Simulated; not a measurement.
# MnO2: parallel and opposed starts, part 2 of 2

Does MnO2 prefer parallel or opposed moments?

Plane-wave spin-polarised DFT; first run at PBEsol with U = 4 eV on Mn d; each input names its own settings.

So far, largest site moment (μB): step 2 (start 1: ferro ++) 2.77; step 3 (order 2, typed as antiferro q=(0,1/2,0) +−+−) 2.68.

## Step 4: Order 3, typed as antiferro +−

Level of this step: PBEsol with U = 4 eV on Mn d; plane-wave spin-polarised DFT, collinear, default PAW files, self-consistent single point.

The density is converged from the given moments; the state reached depends on that start.

To compare like with like, the orbital state of the lowest run so far is carried over.

Contents of input.yaml:

```yaml
crystal:
  lattice:
    - [2.8549554371, 0.0, 0.0]
    - [-1.4274777185, 2.4724639352, 0.0]
    - [0.0, 0.0, 10.2217427273]
  atoms:
    - { symbol: Mn, position: [0.0, 0.0, 0.0], spin: 4.5 }
    - { symbol: Mn, position: [0.0, 0.0, 0.5], spin: -4.5 }
    - { symbol: O, position: [0.33333333, 0.66666667, 0.90685645] }
    - { symbol: O, position: [0.33333333, 0.66666667, 0.59314355] }
    - { symbol: O, position: [0.66666667, 0.33333333, 0.09314355] }
    - { symbol: O, position: [0.66666667, 0.33333333, 0.40685645] }
magnetization:
  spin_polarized: true
kpoints:
  mp_grid: { grid: [12, 12, 4] }
hamiltonian:
  xc: pbesol
  hubbard:
    occupation_matrices:
      a0_more:
        matrix:
          - [0.9919, 0.0, 0.0, 0.0, 0.0]
          - [0.0, 0.7579, 0.0, 0.0, 0.1982]
          - [0.0, 0.0, 0.7579, 0.1982, 0.0]
          - [0.0, 0.0, 0.1982, 0.8262, 0.0]
          - [0.0, 0.1982, 0.0, 0.0, 0.8262]
      a0_less:
        matrix:
          - [0.1038, 0.0, 0.0, 0.0, 0.0]
          - [0.0, 0.2359, 0.0, 0.0, -0.1149]
          - [0.0, 0.0, 0.2359, -0.1149, 0.0]
          - [0.0, 0.0, -0.1149, 0.2173, 0.0]
          - [0.0, -0.1149, 0.0, 0.0, 0.2173]
      a1_more:
        matrix:
          - [0.9919, 0.0, 0.0, 0.0, 0.0]
          - [0.0, 0.7579, 0.0, 0.0, -0.1982]
          - [0.0, 0.0, 0.7579, -0.1982, 0.0]
          - [0.0, 0.0, -0.1982, 0.8262, 0.0]
          - [0.0, -0.1982, 0.0, 0.0, 0.8262]
      a1_less:
        matrix:
          - [0.1038, 0.0, 0.0, 0.0, 0.0]
          - [0.0, 0.2359, 0.0, 0.0, 0.1149]
          - [0.0, 0.0, 0.2359, 0.1149, 0.0]
          - [0.0, 0.0, 0.1149, 0.2173, 0.0]
          - [0.0, 0.1149, 0.0, 0.0, 0.2173]
    sites:
      - { site: 0, l: d, u_eff: 4.0, starting_ns: [{ spin: up, occupation_matrix: a0_more }, { spin: down, occupation_matrix: a0_less }] }
      - { site: 1, l: d, u_eff: 4.0, starting_ns: [{ spin: up, occupation_matrix: a1_less }, { spin: down, occupation_matrix: a1_more }] }
    projectors: ortho-atomic
scf:
  occupations: { method: fermi_dirac, width: 0.1 }
  lower_state_search: "off"
checkpoint:
  write: ground.run
  compress: false
  write_wavefunctions: false
  write_every: 100000
```

Run with:

```bash
dft run input.yaml --threads 4 --pin off --max-ram 8192MiB --backend cpu --events-out ev --progress --plain --runs-dir out
```

Numbers of over 12 decimals in the logs are rounded to 6 here.

The program printed:

```text
[...]
Crystal: 6 atoms, lattice volume = 72.153 Å³
Basis set: ecut = 420 eV, 1427 PW (Γ)
Bands: 38, of which v1, the nominal top of the filled ones, is band 27 counted from 1 (26 counted from 0)
Symmetry: 12 space group operations
[...]
k-points: 69 of 576
[...]
Starting moments: Σ|m| = 9 μB on 2 of 6 sites
[...]
Free energy (F): -9975.368029 eV
[...]
Internal energy: -9975.368012 eV  (E = F + TS)
E sigma→0 (E₀):  -9975.368020 eV
Entropy (-TS):   -0.000016 eV (-0.003 meV/atom)
Fermi energy:    6.694458 eV
[...]
--- Specified on-site occupations, and those of the state reported ---
  electrons in the specified blocks: 10.3406 specified, 10.3412 found
[...]
Occupation matrices written to <dir>
[key lines of the parts left out:]
SCF converged after 16 iterations
Magnetization: 0.0000 μB (27.0000 up, 27.0000 down)
```

Run time: 15 s. Hardware: 4 threads of Intel Xeon Platinum 8259CL at 2.50GHz (Skylake/Cascade Lake), shared host; peak memory 0.67 GiB; 53 s of CPU time.

Site moment by atom:

```
atom  site moment (μB)
 Mn1              2.77
 Mn2             -2.77
  O3             -0.10
  O4              0.10
  O5             -0.10
  O6              0.10
```

The run ends antiferromagnetic, with moments up to 2.77 μB.

## Step 5: Order 4, typed as antiferro q=(0,0,1/2) +−+−

A self-consistent run from these starting moments shows which magnetic state they lead to.

To compare like with like, the orbital state of the lowest run so far is carried over.

The cell is doubled to 12 atoms to hold this order.

input.yaml: that of step 4 with these lines changed.

```diff
@@ -4,3 +4,3 @@
     - [-1.4274777185, 2.4724639352, 0.0]
-    - [0.0, 0.0, 10.2217427273]
+    - [0.0, 0.0, 20.4434854546]
   atoms:
@@ -8,6 +8,12 @@
     - { symbol: Mn, position: [0.0, 0.0, 0.5], spin: -4.5 }
-    - { symbol: O, position: [0.33333333, 0.66666667, 0.90685645] }
-    - { symbol: O, position: [0.33333333, 0.66666667, 0.59314355] }
-    - { symbol: O, position: [0.66666667, 0.33333333, 0.09314355] }
-    - { symbol: O, position: [0.66666667, 0.33333333, 0.40685645] }
+    - { symbol: Mn, position: [0.0, 0.0, 0.25], spin: 4.5 }
+    - { symbol: Mn, position: [0.0, 0.0, 0.75], spin: -4.5 }
+    - { symbol: O, position: [0.33333333, 0.66666667, 0.453428225] }
+    - { symbol: O, position: [0.33333333, 0.66666667, 0.953428225] }
+    - { symbol: O, position: [0.33333333, 0.66666667, 0.296571775] }
+    - { symbol: O, position: [0.33333333, 0.66666667, 0.796571775] }
+    - { symbol: O, position: [0.66666667, 0.33333333, 0.046571775] }
+    - { symbol: O, position: [0.66666667, 0.33333333, 0.546571775] }
+    - { symbol: O, position: [0.66666667, 0.33333333, 0.203428225] }
+    - { symbol: O, position: [0.66666667, 0.33333333, 0.703428225] }
 magnetization:
@@ -15,3 +21,3 @@
 kpoints:
-  mp_grid: { grid: [12, 12, 4] }
+  mp_grid: { grid: [12, 12, 2] }
 hamiltonian:
@@ -50,3 +56,5 @@
       - { site: 0, l: d, u_eff: 4.0, starting_ns: [{ spin: up, occupation_matrix: a0_more }, { spin: down, occupation_matrix: a0_less }] }
-      - { site: 1, l: d, u_eff: 4.0, starting_ns: [{ spin: up, occupation_matrix: a1_less }, { spin: down, occupation_matrix: a1_more }] }
+      - { site: 1, l: d, u_eff: 4.0, starting_ns: [{ spin: up, occupation_matrix: a0_less }, { spin: down, occupation_matrix: a0_more }] }
+      - { site: 2, l: d, u_eff: 4.0, starting_ns: [{ spin: up, occupation_matrix: a1_more }, { spin: down, occupation_matrix: a1_less }] }
+      - { site: 3, l: d, u_eff: 4.0, starting_ns: [{ spin: up, occupation_matrix: a1_less }, { spin: down, occupation_matrix: a1_more }] }
     projectors: ortho-atomic
```

The program printed:

```text
[...]
Crystal: 12 atoms, lattice volume = 144.306 Å³
Basis set: ecut = 420 eV, 2841 PW (Γ)
Bands: 76, of which v1, the nominal top of the filled ones, is band 54 counted from 1 (53 counted from 0)
Symmetry: 12 space group operations
[...]
k-points: 38 of 288 (time reversal used)
[...]
Starting moments: Σ|m| = 18 μB on 4 of 12 sites
[...]
Free energy (F): -19950.736157 eV
[...]
Internal energy: -19950.736119 eV  (E = F + TS)
E sigma→0 (E₀):  -19950.736138 eV
Entropy (-TS):   -0.000038 eV (-0.003 meV/atom)
Fermi energy:    6.697688 eV
[...]
--- Specified on-site occupations, and those of the state reported ---
  electrons in the specified blocks: 20.6812 specified, 20.6825 found
[...]
Occupation matrices written to <dir>
[key lines of the parts left out:]
SCF converged after 22 iterations
Magnetization: 0.0000 μB (54.0000 up, 54.0000 down)
```

Wall time 33 s (4 threads); peak memory 0.97 GiB; 2.1 min of CPU time.

The run ends antiferromagnetic, with moments up to 2.77 μB.

## Step 6: Energies of the orders

Lowest of the starts tried; no proof of the ground state. Ranking, by row:

```
               typed order        final state  order kept  energy over the lowest (meV an atom)  energy (meV a magnetic atom)  largest moment (μB)  net moment (μB a cell)  atoms
                  ferro ++      ferromagnetic         yes                                     0                             0                2.772                       6      6
antiferro q=(0,0,1/2) +-+-  antiferromagnetic         yes                                 0.008                         0.025                2.772                       0     12
              antiferro +-  antiferromagnetic         yes                                 0.017                          0.05                2.771                       0      6
antiferro q=(0,1/2,0) +-+-  antiferromagnetic         yes                                 19.97                         59.92                2.679                       0     12
```

## Step 7: Check by the couplings

Couplings from a run on the lowest state (constrained moments), the nearest shells, then any above a tenth of the largest J:

```
 pair  distance (Å)  mean J (meV)  range within the shell (meV)
Mn–Mn          2.85          7.44                             0
Mn–Mn          4.94         0.127                             0
Mn–Mn          5.11       -0.0695                             0
Mn–Mn          5.71        -0.681                             0
Mn–Mn          5.85        0.0120                             0
Mn–Mn          7.11        0.0016                             0
Mn–Mn          7.55        0.0181                             0
Mn–Mn          7.66       -2.1e-4                             0
```

With E = −Σ J e·e over ordered pairs, summed pair by pair out to 11.49 Å, the orders cost (meV a magnetic atom):

```
               typed order  self-consistent  from the couplings
                  ferro ++              0.0                 0.0
antiferro q=(0,0,1/2) +-+-              0.0                 0.0
              antiferro +-              0.1                 0.1
antiferro q=(0,1/2,0) +-+-             59.9                60.9
```

## Step 8: Outcome

| Quantity | Value |
| --- | --- |
| lowest state found | ferromagnetic (typed ferro ++) |
| largest site moment in that state | 2.77 μB |
| net moment a cell in that state | 6 μB |
| next state | antiferromagnetic, 0.0253 meV a magnetic atom higher |

In words: Of the runs that finished, the ferromagnetic state from the start «ferro ++» lies lowest, with moments up to 2.77 μB, 0.025 meV a magnetic atom below the next, an antiferromagnetic state. The two lowest states lie so close that the mesh, the functional or spin–orbit coupling could swap them. The moments on Mn change by no more than 4 % between the orders, so they keep their size. The couplings rank the orders as the self-consistent runs do; the largest miss is 1.03 meV, on an order at 59.9 meV.

**Limits.** Only 4 distinct end states were reached, which is no proof of the ground state: further patterns and wavevectors are not in the ranking. The cell is a computed entry of a database, at its computed volume; whether it is the phase that this substance takes at low temperature was not checked, so the results belong to this structure alone.

[Logs and program files are shortened in this print: banners, set-up blocks, solver, clock and traceback lines can be left out without a mark of their own.]

[Logs are printed without paths, hosts, clocks, repeated set-up lines and the standing remarks that a program may print on its own settings, such as how far it seeks lower states.]

[Hosts, paths, dates, database ids (printed as entryN), source tags and the programs' standing remarks are cut or masked in the printed files.]

[Where a cell is said to come from a database of computed structures, the database is the Materials Project.]
